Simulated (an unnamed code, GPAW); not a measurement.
# Polarisability and absorbance of two-dimensional HfS2 (model structure)

A sheet has no bulk dielectric constant, so the results for HfS2 (model structure) are given per area. The structure is a model built here, which may or may not match a known phase. The cell is first relaxed with the unnamed code.

Calculated with GPAW 26.7.0; DFT, revPBE, plane-wave PAW (GPAW data sets), scalar-relativistic, RPA, optical limit.

## 1. Set-up

The cell holds 3 atoms: 1 Hf and 2 S. Cell: a = 3.536 Å, b = 3.536 Å, c = 29.703 Å, α = 90.0°, β = 90.0°, γ = 120.0°. All Ti replaced by Hf in a single layer of TiS2. Vacuum lies along c. The height across the vacuum is the one that the program set for its solve, not the one typed.

## 2. Relaxation

The structure was built or cut out here, so it is relaxed before any spectrum is computed.

This step: DFT, revPBE, plane-wave PAW, default files, scalar-relativistic, relaxation (unnamed code).

input.yaml reads:

```yaml
crystal:
  lattice:
    - [3.53649189, 0.0, 0.0]
    - [-1.76824595, 3.06269182, 0.0]
    - [0.0, 0.0, 18.8475]
  atoms:
    - { symbol: Hf, position: [0.0, 0.0, 0.5] }
    - { symbol: S, position: [0.33333333, 0.66666667, 0.42170327] }
    - { symbol: S, position: [0.66666667, 0.33333333, 0.57829673] }
  periodic: [true, true, false]
kpoints:
  mp_grid: { grid: [7, 7, 1] }
scf:
  occupations: { method: fermi_dirac, width: 0.05 }
hamiltonian:
  xc: revpbe
output:
  forces: true
  stress: true
relax:
  f_tol: 0.02
  max_steps: 50
  cell: {}
```

The run is started by

```bash
> dft run input.yaml --threads 1 --pin off --max-ram 4096MiB --backend cpu --events-out ev --progress --plain --runs-dir out
```

Numbers of over 12 decimals in the logs are rounded to 6 here.

Output:

```text
Warning: crystal.periodic: the lattice vector that does not repeat stood 0.000° off the slab's normal, 18.848 Å along it as the deck builds it. The run solves the slab on a vector along the normal, 29.703 Å long, with every atom where it was (on the deck's vector they left 15.90 Å outside them, and the widest stretch free of ions among them is 1.48 Å). A fractional position that the run reports is one of the run's ce [...]
crystal.periodic: the lattice vector that does not repeat stood 0.000° off the slab's normal, 18.848 Å along it as the deck builds it. The run solves the slab on a vector along the normal, 29.703 Å long, with every atom where it was (on the deck's vector they left 15.90 Å outside them, and the widest stretch free of ions among them is 1.48 Å). A fractional position that the run reports is one of the run's cell, which [...]
Engine: dft, aarch64-unknown-linux-gnu
Pseudopotentials: kind: paw
Pseudopotential: Hf, paw, valence charge 26, recommended cutoff 420 eV (normal), Hf.paw
Pseudopotential: S, paw, valence charge 6, recommended cutoff 420 eV (normal), S.paw
Functional definition: revPBE
  parameter kappa = 1.245
  parameter beta = 0.066725
  exchange = pbe_x(kappa = kappa, mu = beta*pi^2/3)
  correlation = pbe_c(beta = beta)
Crystal: 3 atoms, lattice volume = 321.716 Å³
Basis set: ecut = 420 eV, 6249 PW (Γ), exchange–correlation on 48×48×400 points (8 copies of the dense FFT grid, shifted against one another)
Bands: 23, of which v1, the nominal top of the filled ones, is band 19 counted from 1 (18 counted from 0)
Symmetry: 12 space group operations
Space group: P-3m1 (ITA 164), of the structure as read, at distance tolerance 6.9e-5 Å
k-points: 8 of 49
Non-local potential: Hf, projectors of the file, l = 0: 3, l = 1: 2, l = 2: 2, l = 3: 3
Non-local potential: S, projectors of the file, l = 0: 2, l = 1: 2, l = 2: 2
PAW form: soft (Blöchl's): semilocal exchange-correlation on the pseudo side does not see the compensation charge
PAW frozen core: Hf, regenerated for the run's functional, and the local potential with it (the file was generated under x = pbe(κ = 0.804, μ = 0.219515), c = pbe(β = 0.066725))
PAW frozen core: S, regenerated for the run's functional, and the local potential with it (the file was generated under x = pbe(κ = 0.804, μ = 0.219515), c = pbe(β = 0.066725))
PAW one-centre angular grid: Hf, 590 points (default); XC on 64 Gauss nodes
PAW one-centre angular grid: S, 110 points (default); XC on 64 Gauss nodes
Initial density: superposition of atomic densities (neutral atoms: chi_scale 0, normalization atom), corrected by the library's trained network
Initial wavefunctions: pseudopotential atomic-orbital guess
Functional: x = revpbe(κ = 1.245, μ = 0.219515), c = pbe(β = 0.066725)
SCF iter   1: F=—  HF=-17543.977970 eV  |F-HF|=—  |Δ(HF+E_count)|=         —  Δρ=1.09e-3  dr2=7.23e-3  ethr=1.77e-3  ⟨swp⟩=13.5  Hψ=1375  notcnv=0
preconditioner: auto → Resta (q_TF=auto, 1.911 Å⁻¹)  ε∞=1.9  [insulator: Δε(μ)=1.041 eV  Ē_g=11.818 eV  σ=0.050 eV  W_gap=1.00  n_scr=18 (ndim 8)  ℏωp=11.3 eV  f_vac=0.781  D(μ)=0.00/eV (n_scr^D=0)  ε∞_Penn≈1.9  vacuum switching on, ρ_ref=1.0e-2 e/Å³]
SCF iter   2: F=—  HF=-17543.977802 eV  |F-HF|=—  |Δ(HF+E_count)|=   1.68e-4  Δρ=6.36e-4  dr2=1.62e-3  ethr=1.90e-5  ⟨swp⟩=3.9  Hψ=580  notcnv=0
SCF iter   3: F=—  HF=-17543.978021 eV  |F-HF|=—  |Δ(HF+E_count)|=   2.19e-4  Δρ=3.45e-4  dr2=2.33e-4  ethr=4.26e-6  ⟨swp⟩=3.0  Hψ=283  notcnv=0
SCF iter   4: F=—  HF=-17543.978560 eV  |F-HF|=—  |Δ(HF+E_count)|=   5.39e-4  Δρ=9.15e-5  dr2=1.66e-5  ethr=6.12e-7  ⟨swp⟩=3.2  Hψ=415  notcnv=0
SCF iter   5: F=—  HF=-17543.978509 eV  |F-HF|=—  |Δ(HF+E_count)|=   5.12e-5  Δρ=2.23e-5  dr2=1.15e-6  ethr=4.38e-8  ⟨swp⟩=3.1  Hψ=427  notcnv=0
SCF iter   6: F=—  HF=-17543.978510 eV  |F-HF|=—  |Δ(HF+E_count)|=   1.09e-6  Δρ=7.96e-6  dr2=1.57e-7  ethr=3.02e-9  ⟨swp⟩=2.9  Hψ=413  notcnv=0
SCF iter   7: F=-17543.978510 eV  HF=-17543.978510 eV  |F-HF|=1.27e-8  |Δ(HF+E_count)|=   3.30e-7  Δρ=2.63e-6  dr2=2.31e-8  ethr=2.63e-10  ⟨swp⟩=7.0  Hψ=976  notcnv=0
SCF 1 converged in 7 iterations: F = -17543.978510 eV  dr2 = 2.31e-8
  greatest PAW one-centre occupation: 0.999 electrons in one spin orbital (limit 2), on the Hf atom at site 0 (counted from 0), in its partial waves of l = 0
relax step   1: F+E_penalty+E_count = -17543.97851021 eV  Δ(F+E_penalty+E_count) = +0.000e0 eV  max|allowed force component| = 4.326e-1 eV/Å  Δτ_max = 0.0000 Å  P = +5.245 N/m  Ω = 321.716 Å³  fix = [c, alpha, beta]  reactions: c +0.000 N/m  (7 SCF iters, dr2 threshold 1.00e-7 eV, accepted)
Crystal: 3 atoms, lattice volume = 348.917 Å³
Basis set: ecut = 420 eV, 6831 PW (Γ), exchange–correlation on 48×48×400 points (8 copies of the dense FFT grid, shifted against one another)
Initial density: handed on by an earlier stage of this run
Initial wavefunctions: those handed on with the density
iter 1 solved again at ethr=1.78e-4 eV; its pass at ethr=3.10e-3 eV (dr2=6.78e-2 eV) is discarded
SCF iter   1: F=—  HF=-17544.119032 eV  |F-HF|=—  |Δ(HF+E_count)|=         —  Δρ=2.30e-3  dr2=7.12e-2  ethr=1.78e-4  ⟨swp⟩=2.1  Hψ=1514  notcnv=0
preconditioner: auto → none  [insulator: Δε(μ)=1.469 eV  Ē_g=11.684 eV  σ=0.050 eV  W_gap=1.00  n_scr=16 (ndim 8)  ℏωp=10.9 eV  f_vac=0.786  D(μ)=0.00/eV (n_scr^D=0)  ε∞_Penn≈1.9]
SCF iter   2: F=—  HF=-17544.118217 eV  |F-HF|=—  |Δ(HF+E_count)|=   8.15e-4  Δρ=2.30e-3  dr2=7.45e-2  ethr=1.78e-4  ⟨swp⟩=4.2  Hψ=385  notcnv=0
SCF iter   3: F=—  HF=-17544.102859 eV  |F-HF|=—  |Δ(HF+E_count)|=   1.54e-2  Δρ=6.16e-4  dr2=1.51e-3  ethr=1.78e-4  ⟨swp⟩=3.1  Hψ=298  notcnv=0
SCF iter   4: F=—  HF=-17544.103182 eV  |F-HF|=—  |Δ(HF+E_count)|=   3.23e-4  Δρ=2.06e-4  dr2=1.01e-4  ethr=3.97e-6  ⟨swp⟩=3.0  Hψ=415  notcnv=0
SCF iter   5: F=—  HF=-17544.103228 eV  |F-HF|=—  |Δ(HF+E_count)|=   4.58e-5  Δρ=8.24e-5  dr2=1.50e-5  ethr=2.65e-7  ⟨swp⟩=3.1  Hψ=395  notcnv=0
SCF iter   6: F=—  HF=-17544.103233 eV  |F-HF|=—  |Δ(HF+E_count)|=   5.44e-6  Δρ=2.93e-5  dr2=1.64e-6  ethr=3.96e-8  ⟨swp⟩=2.9  Hψ=394  notcnv=0
SCF iter   7: F=-17544.103235 eV  HF=-17544.103235 eV  |F-HF|=3.99e-9  |Δ(HF+E_count)|=   1.64e-6  Δρ=4.84e-6  dr2=4.77e-8  ethr=7.89e-10  ⟨swp⟩=7.6  Hψ=1018  notcnv=0
SCF 2 converged in 7 iterations: F = -17544.103235 eV  dr2 = 4.77e-8
relax step   2: F+E_penalty+E_count = -17544.10323494 eV  Δ(F+E_penalty+E_count) = -1.247e-1 eV  max|allowed force component| = 8.401e-2 eV/Å  Δτ_max = 0.0231 Å  P = -0.258 N/m  Ω = 348.917 Å³  energy of the carried Pulay correction = -8.828e-4 eV  fix = [c, alpha, beta]  reactions: c -0.000 N/m  (7 SCF iters, dr2 threshold 3.00e-7 eV, accepted)
Crystal: 3 atoms, lattice volume = 349.208 Å³
Basis set: ecut = 420 eV, 6855 PW (Γ), exchange–correlation on 48×48×400 points (8 copies of the dense FFT grid, shifted against one another)
iter 1 solved again at ethr=3.39e-6 eV; its pass at ethr=3.10e-3 eV (dr2=1.29e-3 eV) is discarded
SCF iter   1: F=—  HF=-17544.103659 eV  |F-HF|=—  |Δ(HF+E_count)|=         —  Δρ=3.44e-4  dr2=1.41e-3  ethr=3.39e-6  ⟨swp⟩=3.5  Hψ=1175  notcnv=0
preconditioner: auto → none  [insulator: Δε(μ)=1.461 eV  Ē_g=11.698 eV  σ=0.050 eV  W_gap=1.00  n_scr=16 (ndim 8)  ℏωp=10.9 eV  f_vac=0.785  D(μ)=0.00/eV (n_scr^D=0)  ε∞_Penn≈1.9]
SCF iter   2: F=—  HF=-17544.103675 eV  |F-HF|=—  |Δ(HF+E_count)|=   1.66e-5  Δρ=3.31e-4  dr2=1.51e-3  ethr=3.39e-6  ⟨swp⟩=3.4  Hψ=337  notcnv=0
SCF iter   3: F=—  HF=-17544.103352 eV  |F-HF|=—  |Δ(HF+E_count)|=   3.23e-4  Δρ=9.06e-5  dr2=2.63e-5  ethr=3.39e-6  ⟨swp⟩=2.8  Hψ=287  notcnv=0
SCF iter   4: F=—  HF=-17544.103420 eV  |F-HF|=—  |Δ(HF+E_count)|=   6.79e-5  Δρ=2.38e-5  dr2=1.29e-6  ethr=6.92e-8  ⟨swp⟩=3.5  Hψ=423  notcnv=0
SCF iter   5: F=-17544.103420 eV  HF=-17544.103420 eV  |F-HF|=2.88e-8  |Δ(HF+E_count)|=   1.28e-7  Δρ=1.12e-5  dr2=2.30e-7  ethr=7.89e-10  ⟨swp⟩=7.5  Hψ=1064  notcnv=0
SCF 3 converged in 5 iterations: F = -17544.103420 eV  dr2 = 2.30e-7
relax step   3: F+E_penalty+E_count = -17544.10342019 eV  Δ(F+E_penalty+E_count) = -1.852e-4 eV  max|allowed force component| = 6.546e-2 eV/Å  Δτ_max = 0.0140 Å  P = +0.039 N/m  Ω = 349.208 Å³  energy of the carried Pulay correction = -8.918e-4 eV  fix = [c, alpha, beta]  reactions: c +0.000 N/m  (5 SCF iters, dr2 threshold 3.00e-7 eV, accepted)
[...]
relax step   4: F+E_penalty+E_count = -17544.10391629 eV  Δ(F+E_penalty+E_count) = -4.961e-4 eV  max|allowed force component| = 3.315e-4 eV/Å  Δτ_max = 0.0076 Å  P = -0.009 N/m  Ω = 348.447 Å³  energy of the carried Pulay correction = -8.681e-4 eV  fix = [c, alpha, beta]  reactions: c -0.000 N/m  (5 SCF iters, dr2 threshold 2.68e-7 eV, accepted)
Basis set: ecut = 420 eV, 6819 PW (Γ), exchange–correlation on 50×50×400 points (8 copies of the dense FFT grid, shifted against one another)
Initial wavefunctions: pseudopotential atomic-orbital guess (no wavefunctions were taken with the density)
iter 1 solved again at ethr=5.58e-8 eV; its pass at ethr=3.10e-3 eV (dr2=2.12e-5 eV) is discarded
SCF iter   1: F=—  HF=-17544.104854 eV  |F-HF|=—  |Δ(HF+E_count)|=         —  Δρ=3.68e-5  dr2=6.38e-7  ethr=5.58e-8  ⟨swp⟩=6.2  Hψ=2312  notcnv=0
preconditioner: auto → none  [insulator: Δε(μ)=1.444 eV  Ē_g=11.689 eV  σ=0.050 eV  W_gap=1.00  n_scr=16 (ndim 8)  ℏωp=10.9 eV  f_vac=0.784  D(μ)=0.00/eV (n_scr^D=0)  ε∞_Penn≈1.9]
SCF iter   2: F=—  HF=-17544.104837 eV  |F-HF|=—  |Δ(HF+E_count)|=   1.71e-5  Δρ=2.21e-5  dr2=7.94e-7  ethr=1.68e-9  ⟨swp⟩=3.4  Hψ=482  notcnv=0
SCF iter   3: F=—  HF=-17544.104838 eV  |F-HF|=—  |Δ(HF+E_count)|=   1.86e-6  Δρ=1.21e-5  dr2=2.62e-7  ethr=1.68e-9  ⟨swp⟩=2.6  Hψ=374  notcnv=0
SCF iter   4: F=—  HF=-17544.104840 eV  |F-HF|=—  |Δ(HF+E_count)|=   1.19e-6  Δρ=6.58e-6  dr2=8.87e-8  ethr=6.89e-10  ⟨swp⟩=3.2  Hψ=352  notcnv=0
SCF iter   5: F=—  HF=-17544.104840 eV  |F-HF|=—  |Δ(HF+E_count)|=   5.75e-7  Δρ=2.91e-6  dr2=7.74e-9  ethr=2.33e-10  ⟨swp⟩=2.9  Hψ=326  notcnv=0
SCF iter   6: F=—  HF=-17544.104840 eV  |F-HF|=—  |Δ(HF+E_count)|=   2.24e-7  Δρ=7.92e-7  dr2=5.56e-10  ethr=2.04e-11  ⟨swp⟩=3.0  Hψ=377  notcnv=0
SCF iter   7: F=-17544.104840 eV  HF=-17544.104840 eV  |F-HF|=1.29e-9  |Δ(HF+E_count)|=   3.47e-8  Δρ=1.08e-7  dr2=1.34e-11  ethr=1.00e-12  ⟨swp⟩=8.1  Hψ=1551  notcnv=0
SCF 5 converged in 7 iterations: F = -17544.104840 eV  dr2 = 1.34e-11
relax step   5: F+E_penalty+E_count = -17544.10484043 eV  Δ(F+E_penalty+E_count) = -9.241e-4 eV  max|allowed force component| = 8.544e-4 eV/Å  Δτ_max = 0.0000 Å  P = -0.006 N/m  Ω = 348.447 Å³  fix = [c, alpha, beta]  reactions: c -0.000 N/m  stress off target by 6.33e-3 N/m on what of the cell is left free  SCF on the basis re-selected at this cell (its energy is not comparable with the rows above)  (7 SCF iters)
basis re-selected at this cell: Δ(F+E_penalty+E_count) = -9.241e-4 eV, ΔP = +0.003 N/m vs the last step (what re-selecting the basis moved, of the pressure what is left beyond the Pulay correction that the steps carried, after the strain that the cell walked since its last selection, with what the two solves' SCF thresholds leave and, on support functions, any second-order correction that the steps lacked; it is no measure of the basis error at this ecutwfc). The dense FFT grid was sized anew with the basis: this SCF ran on 25×25×200 points, the steps before it on 24×24×200, so part of this shift can come from that change (see relax.cell in the input reference). [rest of the remark cut]
SCF converged after 7 iterations
Free energy (F): -17544.104840 eV
Harris-Foulkes:  -17544.104840 eV  (|F-HF|=1.29e-9)
Internal energy: -17544.104840 eV  (E = F + TS)
E sigma→0 (E₀):  -17544.104840 eV
Entropy (-TS):   -0.000000 eV (-0.000 meV/atom)
Fermi energy:    -5.695390 eV
--- Per-component energies (eV) ---
  E_band       = -791.010169
  E_kinetic    = 631.829917
  E_local      = -76915.374703  (includes V_loc(G=0)·N_el)
  E_nonlocal   = -1188.977877
  E_hartree    = 37851.727772
  E_xc         = -493.928852
  E_vxc        = -439.416534  (∫ρ·V_xc dr)
  E_paw        = -8140.142213  (= ΣΔE_a)
  E_vpaw       = 1417.473853  (= ΣTr[D̂ρ^β])
  E_aug_tail   = 0.000002  (compensation charges beyond the density's cutoff)
  E_ewald      = 30710.948310
  E_core_change = -0.187197  (= ΣΔE_core)
  E_smearing   = -0.000000  (= −TS)
  E_closure    = -0.000000  (closes the sum)
  Σ components = -17544.104840   (vs F -17544.104840, Δ=0.00e0)
--- Forces (eV/Å), atoms counted from 1 ---
  atom   1  Hf    -0.00000000     0.00000000     0.00000000
  atom   2  S      0.00000000    -0.00000000     0.00085441
  atom   3  S     -0.00000000     0.00000000    -0.00085441
  max |Σ_I F_I| component: 1.85e-17 eV/Å
--- 2D stress c σ (N/m, compression-positive) ---
       -0.006332      -0.000000       0.000000
       -0.000000      -0.006332       0.000000
        0.000000       0.000000      -0.000000
  P = ½ c Tr σ = -0.0063 N/m
--- Relaxed structure (4 steps of the walk, 4 accepted, 1 SCFs on fresh bases) ---
  F+E_penalty+E_count = -17544.10484043 eV   max|allowed force component| = 8.544e-4 eV/Å   (the final SCF, on the basis selected at the relaxed cell)
  cell:  # Å, volume = 348.4470 Å³
    - [3.680480, 3.004285232512745e-9, 0]
    - [-1.840240, 3.187389, 0]
    - [0, 0, 29.702790]
  atoms:
    - { symbol: Hf, position: [0, 0, 0.317268] }
    - { symbol: S, position: [0.333333, 0.666667, 0.268578] }
    - { symbol: S, position: [0.666667, 0.333333, 0.365958] }
```

Run time: 15 s. Hardware: 1 thread of Arm Neoverse V2, shared host; peak memory 0.48 GiB.

With the open boundary the program solves in a cell lengthened to 29.7 Å along the normal; volumes below are of that cell.

Relaxation path:

```tsv
step	energy less that of the first step (eV)	largest force component (eV/Å)	volume (Å³)
1	0.0000	0.4326	321.72
2	-0.1247	0.0840	348.92
3	-0.1249	0.0655	349.21
4	-0.1254	0.0003	348.45
5*	-0.1263	0.0009	348.45
```

Relaxation steps marked * repeat the geometry before them on a plane-wave basis chosen anew for their cell, so energy and pressure can jump there.

Forces are held to the 12 operations that the run works with; a distortion that breaks them can't arise in this run.

```tsv
cell as run	before	after	change
a (Å)	3.536	3.680	+4.1 %
b (Å)	3.536	3.680	+4.1 %
```

The atoms that moved most (Å, along periodic axes as changes of fractional coordinates times the final cell, across vacuum about the mean position):

```tsv
atom	dx	dy	dz	length
S3	0.000	0.000	-0.029	0.029
S2	0.000	0.000	0.029	0.029
```

The relaxed structure:

```cif
data_structure
_symmetry_space_group_name_H-M 'P 1'
_symmetry_Int_Tables_number 1
_cell_length_a 3.6805
_cell_length_b 3.6805
_cell_length_c 29.7028
_cell_angle_alpha 90.000
_cell_angle_beta 90.000
_cell_angle_gamma 120.000
_cell_volume 348.45
loop_
_atom_site_label
_atom_site_type_symbol
_atom_site_fract_x
_atom_site_fract_y
_atom_site_fract_z
_atom_site_occupancy
Hf1 Hf 0.00000 0.00000 0.31727 1
S2 S 0.33333 0.66667 0.26858 1
S3 S 0.66667 0.33333 0.36596 1
```

The relaxation ends with a largest force component of 8.5e-4 eV/Å.

[end of part 1 of 2]

[Machine, clock and banner lines and Python warnings are left out of the logs.]

[Logs are printed without paths, hosts, clocks, repeated set-up lines and the standing remarks that a program may print on its own settings, such as how far it seeks lower states.]

[Hosts, paths, dates, database ids (printed as entryN), source tags and the programs' standing remarks are cut or masked in the printed files.]
